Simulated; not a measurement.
# The self-interstitial Al_i (4-fold void) in AlN (F-43m) at charge 0, part 2 of 2

How does the lattice of AlN (F-43m) respond to Al_i (4-fold void) at charge 0, and which states lie at the filling edge? The model is a cell of 54 host atoms with 1 Al put in.

Plane-wave PAW DFT, r2SCAN; relaxation and single points of a defect supercell.

So far: Set-up; Geometry, r2SCAN.

**3. Single point**

Level of this step: plane-wave PAW DFT, r2SCAN; single point of a neutral defect supercell on the structure relaxed with r2SCAN; PAW set soft_1.

The relaxed structure is kept and the sampling changed to a 2×2×2 shifted mesh. This run also reports how far each state near the gap is spread, and the spin density at the nuclei.

The sampling is now a 2×2×2 shifted mesh.

q0_M1.point/input.yaml reads:

```yaml
crystal:
  checkpoint: "../q0_M1.relax.run"
  host: checkpoint
basis:
  ecutwfc: 500
  xc_grid: 2
hamiltonian:
  xc: r2scan
  pseudopotentials: { kind: paw, paw: { folder: soft_1 } }
kpoints:
  mp_grid: { grid: [2, 2, 2], shift: [0.5, 0.5, 0.5] }
magnetization:
  spin_polarized: true
  initial_magnetization: 1
  spin_locking: { lock_magnetization: hard }
scf:
  occupations: { method: fermi_dirac, width: 0.01 }
  max_iter: 100
output:
  forces: true
  eigenvalues: true
  charged_corrections:
    epsilon: 4.64
    static_epsilon: 8.51
    defect_position: [0.25, 0.916667, 0.25]
  eigenstates: { localisation: true }
  populations: true
  efg: {}
checkpoint:
  read: "../q0_M1.relax.run"
  write: "../q0_M1.point.run"
  compress: false
  write_wavefunctions: false
  write_every: 100000
```

Run with:

```
$ dft run input.yaml --threads 4 --pin off --max-ram 7536MiB --backend cpu --events-out ev --progress --plain --runs-dir out
```

Numbers of over 12 decimals in the logs are rounded to 6 here.

Output:

```text
[...]
crystal.checkpoint: the structure is that of <dir>, a `relax` run, at its step 16: its result, under r2scan at a charge of 0 e; 55 atoms read, 0 with a starting moment; crystal.structure_sha256 for this input is
[...]
Crystal: 55 atoms, lattice volume = 563.102 Å³
Basis set: ecut = 500 eV, 14331 PW (Γ), exchange–correlation on 144×144×144 points (8 copies of the dense FFT grid, shifted against one another)
Bands: 165, of which v1, the nominal top of the filled ones, is band 110 counted from 1 (109 counted from 0)
Symmetry: 1 space group operations
[...]
k-points: 4 of 8 (time reversal used)
[...]
Stability of the state it starts from, as read at its close in the collinear treatment: not read, because the mixer in use, unlike msr1, does not test its closes by its own steps (another_mixer); its run was given moments
Starting moments: Σ|m| = 1 μB on 55 of 55 sites; this step starts from the density that it was given
[...]
SCF iter  11: F=-25597.177256 eV  HF=-25597.177256 eV  |F-HF|=1.31e-9  |Δ(HF+E_count)|=   4.45e-9  Δρ=5.22e-7 (↑5.22e-7 ↓5.20e-7)  dr2=4.01e-9  dr2_τ=4.51e-11  dr2_m=1.33e-10  M=1.000 μB ∫|m|=1.090 μB  ethr=7.13e-12  ⟨swp⟩=2.2  Hψ=2230  notcnv=0
SCF 1 converged in 11 iterations: F = -25597.177256 eV  dr2 = 4.01e-9
[...]
this state was not tested for a lower state beside it, because the mixer in use, unlike msr1, does not test its closes by its own steps (another_mixer; see scf.mixing.algorithm and scf.lower_state_search)
SCF converged after 11 iterations
Magnetization: 1.0000 μB (110.0000 up, 109.0000 down)
Absolute magnetization: 1.0961 μB (∫|ρ↑−ρ↓|, with the PAW one-centre terms)
[...]
Per-site moments (μB) at R_I (Å): [(0.00144316, 0.771784), (0.021932, 0.789185), (0.00717275, 0.761115), [... 52 left out ...]
Free energy (F): -25597.177256 eV
[...]
Internal energy: -25597.177256 eV  (E = F + TS)
E sigma→0 (E₀):  -25597.177256 eV
Fermi energy:    11.024692 (↑ 11.107757, ↓ 10.832307) eV
[...]
--- Forces (eV/Å), atoms counted from 1 ---
  atom   1  Al     0.03606787     0.01879699     0.02413694
  atom   2  N     -0.01207132    -0.16931092    -0.07905240
  atom   3  Al     0.12235356    -0.04820813    -0.02136014
  atom   4  N     -0.06508599    -0.00140074     0.00321138
  [... 11 atoms left out ...]
  atom  16  N     -0.03868409    -0.01052848     0.02066414
  [... 3 atoms left out ...]
  atom  20  N      0.21182914     0.08530774     0.15244435
  atom  21  Al     0.10685966     0.07396808     0.08888759
  [... 10 atoms left out ...]
  atom  32  N     -0.06642876    -0.05729932     0.00808033
  atom  33  Al     0.06730358     0.11676584    -0.07367888
  atom  34  N     -0.01354055    -0.11427783    -0.00199900
  [... 20 atoms left out ...]
  atom  55  Al    -0.07871127    -0.00256047    -0.01190650
  max |Σ_I F_I| component: 1.29e-2 eV/Å
--- PAW observables at the nuclei: V_zz in 10²¹ V/m², potentials from the cell's mean, atoms counted from 1 ---
  [... 2 lines on atoms farther from the defect left out ...]
  atom   2  N  V_zz =    -1.621604   η = 0.6751   by run symmetry: allowed
            electrostatic potential = -516.013092 V   contact ρ = 1411.809120 e/Å³   contact ρ_s (e/Å³): all electrons +0.300146, valence +0.318852
  atom   3  Al V_zz =    +2.699770   η = 0.7952   by run symmetry: allowed
[...]
atom   4  N  V_zz =    -0.168228   η = 0.3218   by run symmetry: allowed
[...]
atom  16  N  V_zz =    +0.819188   η = 0.0661   by run symmetry: allowed
[...]
atom  20  N  V_zz =    -1.615408   η = 0.6882   by run symmetry: allowed
[...]
atom  21  Al V_zz =    +2.729028   η = 0.7269   by run symmetry: allowed
[...]
atom  32  N  V_zz =    +1.444006   η = 0.8396   by run symmetry: allowed
[...]
atom  33  Al V_zz =    -3.781687   η = 0.2531   by run symmetry: allowed
[...]
atom  34  N  V_zz =    +0.832980   η = 0.0571   by run symmetry: allowed
[...]
atom  55  Al V_zz =    -4.297878   η = 0.8174   by run symmetry: allowed
[...]
--- Band table (eV; the first three rows and the last of 8) ---
[...]
[... further k-points left out ...]
--- Löwdin populations: 55 sites ---
  site symbol       q [e]    m [muB]
     0     Al      1.8854     0.0097
     1      N      5.9952     0.0274
     2     Al      1.9303     0.0489
     3      N      6.0387     0.0385
  [... 11 atoms left out ...]
    15      N      6.0181     0.0692
  [... 3 atoms left out ...]
    19      N      5.9956     0.0290
    20     Al      1.9331     0.0528
  [... 10 atoms left out ...]
    31      N      6.0480     0.0097
    32     Al      1.9133     0.0174
    33      N      6.0196     0.0683
  [... 20 atoms left out ...]
    54     Al      2.1510     0.3656
  spilling = 0.009007 (of n_electrons = 219.000000)
```

Elapsed: 93 s, on 4 threads of Arm Neoverse V2, shared host; peak memory 2.9 GiB.

Reading the cycles: dr2 is the Hartree energy of the density residual (eV), the measure of convergence; HF is the Harris–Foulkes estimate of the energy, which meets the free energy F at convergence.

Under r2SCAN at a 2×2×2 shifted mesh the largest force component on this structure is 0.21 eV/Å, so it isn't at rest in these settings.

From eigenstates.tsv, first k-point; energies on the run's zero. The participation number counts the atoms that a state is spread over, of 55; bands count from 0.

| spin | band | energy (eV) | occupation | participation | largest share on | share |
| --- | --- | --- | --- | --- | --- | --- |
| down | 103 | 6.598 | 1.00 | 26.2 | N46 | 0.07 |
| down | 104 | 6.645 | 1.00 | 26.6 | N46 | 0.08 |
| down | 105 | 6.787 | 1.00 | 24.9 | N10 | 0.07 |
| down | 106 | 6.855 | 1.00 | 26.1 | N26 | 0.08 |
| down | 107 | 7.062 | 1.00 | 9.5 | N28 | 0.20 |
| down | 108 | 10.073 | 1.00 | 10.4 | Al19 | 0.24 |
| down | 109 | 11.712 | 0.00 | 21.0 | Al55 | 0.17 |
| down | 110 | 11.959 | 0.00 | 38.9 | Al33 | 0.07 |
| down | 111 | 12.064 | 0.00 | 49.0 | N32 | 0.04 |
| down | 112 | 12.295 | 0.00 | 44.6 | Al19 | 0.04 |
| down | 113 | 12.510 | 0.00 | 44.8 | Al55 | 0.06 |
| up | 104 | 6.632 | 1.00 | 25.7 | N46 | 0.08 |
| up | 105 | 6.776 | 1.00 | 24.3 | N10 | 0.07 |
| up | 106 | 6.845 | 1.00 | 25.1 | N26 | 0.09 |
| up | 107 | 7.050 | 1.00 | 9.3 | N24 | 0.20 |
| up | 108 | 9.793 | 1.00 | 15.9 | Al19 | 0.16 |
| up | 109 | 10.459 | 1.00 | 16.2 | Al55 | 0.17 |
| up | 110 | 11.928 | 0.00 | 38.0 | Al33 | 0.07 |
| up | 111 | 12.026 | 0.00 | 47.8 | Al55 | 0.04 |
| up | 112 | 12.243 | 0.00 | 45.4 | Al3 | 0.04 |
| up | 113 | 12.360 | 0.00 | 47.1 | Al7 | 0.04 |
| up | 114 | 12.809 | 0.00 | 47.7 | Al33 | 0.04 |

Under r2SCAN at the first k-point of a 2×2×2 shifted mesh, the highest filled state is spin up, spread over 16 of 55 atoms, and the lowest empty one, 1.25 eV above it, is spin down, spread over 21 of 55 atoms.

Löwdin populations of the atoms near the centre, and their excess over far atoms of the same element, which can also hold differences between inequivalent host sites (the log counts sites from 0):

| atom | distance from the centre (Å) | electrons | excess |
| --- | --- | --- | --- |
| Al55 | 0.78 | 2.151 | 0.263 |
| Al21 | 1.89 | 1.933 | 0.045 |
| Al3 | 1.91 | 1.930 | 0.042 |
| N20 | 2.05 | 5.996 | -0.055 |
| N2 | 2.06 | 5.995 | -0.055 |
| Al33 | 2.16 | 1.913 | 0.025 |
| N16 | 2.23 | 6.018 | -0.032 |
| N34 | 2.24 | 6.020 | -0.031 |

The largest moments in the atoms' spheres: Al55 0.06, N16 0.06, N34 0.06, N4 0.03, N20 0.02, N2 0.02 μB.

Isotropic hyperfine couplings from the contact spin densities (Fermi contact term with core polarisation, no dipolar part), the largest:

| atom | isotope | distance from the centre (Å) | contact spin density (e/Å³) | A (MHz) |
| --- | --- | --- | --- | --- |
| Al55 | 27Al | 0.78 | 4.46 | 771.2 |
| Al19 | 27Al | 2.62 | 0.341 | 58.9 |
| N16 | 14N | 2.23 | 0.547 | 26.2 |
| N34 | 14N | 2.24 | 0.536 | 25.7 |
| N4 | 14N | 2.31 | 0.437 | 20.9 |
| N20 | 14N | 2.05 | 0.319 | 15.3 |
| N2 | 14N | 2.06 | 0.300 | 14.4 |
| Al5 | 27Al | 3.71 | 0.0483 | 8.3 |
| Al37 | 27Al | 3.59 | 0.0482 | 8.3 |
| Al1 | 27Al | 3.60 | 0.0441 | 7.6 |

From the caveats of place-levels on the r2SCAN run of this state at a 2×2×2 shifted mesh, each cut to its opening words:

- charge 0 (1 μB): its alignment with the host at atomic sites is doubtful: the mean over the far sites moves by -0.0849 eV from their farther parts to their nearer, more than [...]
- charge 0 (1 μB): its sublattices stand up to 0.0045 Å off the host's, which by the two runs' forces adds about -0.01 eV to its energy against the host's, and moves the band [...]
- charge 0 (1 μB): flagged: stability check not made

**4. Results**

```yaml
charge: 0
total_moment: 1.00 μB, locked in the input
energy_gained_in_the_first_finished_relaxation_of_this_state_as_set_up: 10.55 eV, from the start as set up
largest_displacement_from_the_places_given_at_the_start: 1.04 Å
neighbours_of_al55: N 1.76, N 1.92, N 1.92, Al 2.16, Al 2.25, Al 2.42, Al 2.42 Å
highest_filled_state_at_the_first_k_point: spin up, spread over 16 of 55 atoms
lowest_empty_state_at_the_first_k_point: 1.25 eV above it, spin down, spread over 21 of 55 atoms
```

At charge 0 the cell relaxes by 10.55 eV from its start (a figure that depends in part on that start) in its first finished relaxation; after the last one (r2SCAN) atoms stand up to 1.04 Å from the places given at the start; at the first k-point the highest filled state is spread over 16 of 55 atoms and the lowest empty one lies 1.25 eV above it. place-levels (r2SCAN) holds charge 0 at 1 μB, and puts (+1/0) at 2.42 eV (no change of the lowest state) above the valence top, with a gap of 3.92 eV. The energy fell by 10.553 eV from the randomly displaced start; against the sites as typed, Al19 ends farthest off, by 1.04 Å, once the mean shift is taken out. Al55 ends 0.78 Å from where it was put, so the defect's name tells the start alone. What this leaves open: r2SCAN makes the gap too small and tends to spread out bound carriers; force components of up to 0.21 eV/Å remain in a run at the final settings.

[Logs are printed without paths, hosts, clocks, repeated set-up lines and the standing remarks that a program may print on its own settings, such as how far it seeks lower states.]

[Hosts, paths, dates, database ids (printed as entryN), source tags and the programs' standing remarks are cut or masked in the printed files.]

[A defect's name tells the site on which it was built; relaxed atoms can leave that site.]

[For some hosts the program warned that the k-mesh of the response run may be too coarse for force constants and the static dielectric constant; such warnings are not shown here.]
